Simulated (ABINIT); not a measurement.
BN (R3m), treated twice.

The structure is trigonal, space group R3m (No. 160). The conventional cell has a = 2.502 Å, b = 2.502 Å, c = 10.119 Å, α = 90.00°, β = 90.00°, γ = 120.00°. B has 3 N at 1.44 Å nearest. Nearest to N lie 3 B at 1.44 Å. Farther neighbours and most contacts between anions are not listed.

```xyz
2
Lattice="1.2511 0.7223 3.3729 -1.2511 0.7223 3.3729 0.0000 -1.4447 3.3729" Properties=species:S:1:pos:R:3 pbc="T T T"
B     0.0000    0.0000   10.1155
N     0.0000    0.0000    3.3672
```

The cell and positions are those that the Materials Project relaxed with its own functionals (PBE, PBE+U or r2SCAN), kept fixed. This is not the form that BN usually takes at ambient conditions.

The first (ABINIT, G0W0 on LDA, norm-conserving files, 6×6×6 mesh, 16 bands, screening to 106.1 eV, Godby-Needs plasmon pole) moved the gap on the mesh from 4.13 eV to 5.79 eV.

What gap does the second give (ABINIT, evGW on LDA, norm-conserving files, 6×6×6 mesh, 16 bands, screening to 106.1 eV, Godby-Needs plasmon pole, carried to self-consistency)?

6.57 eV, that is +0.78 eV from the first. Updating W too weakens the screening and widens the gap further.

A denser mesh or path gives a starting gap of 4.08 eV: the GW mesh misses a band edge, so its gaps are not the fundamental one.

In the updated screening the q = 0 part is built from Kohn-Sham bands under a rigid shift, the other q from the quasiparticle levels.

Wall times in the study that this comes from, which may hold more runs than are used here (ABINIT, LDA, BN, 2 atoms, cutoff 36 Ha), all on 4 MPI ranks of Arm Neoverse V2, shared host:

| run | k-mesh | bands | screening cutoff | frequencies | runs | wall time |
| --- | --- | --- | --- | --- | --- | --- |
| SCF | 10×10×10 | – | – | – | 1 | 16 s |
| states at fixed density | 6×6×6 | 20 | – | – | 1 | 4.9 s |
| screening | 6×6×6 | 16 | 3.9 Ha | plasmon pole | 1 | 8.7 s |
| G0W0 self-energy | 6×6×6 | 16 | 3.9 Ha | plasmon pole | 1 | 3.6 s |
| screening, one cycle | 6×6×6 | 16 | 3.9 Ha | plasmon pole | 6 | 1.8 to 8.9 s each |
| evGW self-energy, one cycle | 6×6×6 | 16 | 3.9 Ha | plasmon pole | 3 | 50 to 52 s each |

Each time is that of one step. Some steps read the files of earlier runs, which need not all be listed here.

[Paths, hosts, dates, memory and timing lines, banners, echoed tables and standing remarks are left out of the program output.]

[Logs are printed without paths, hosts, clocks, repeated set-up lines and the standing remarks that a program may print on its own settings, such as how far it seeks lower states.]

[Runs of the session that timed out or met a known fault of the program may be left out.]

[Hosts, paths, dates, database ids (printed as entryN), source tags and the programs' standing remarks are cut or masked in the printed files.]

[G0W0 gaps are taken among the corrected bands and points alone; a level outside them can change the order at an edge.]

[Where the unnamed code stands beside ABINIT at settings called matched, ABINIT's density can come from a denser mesh and the files from another edition; pairs whose starting gaps differed by over 0.03 eV were left out, so agreement reads better than it is.]
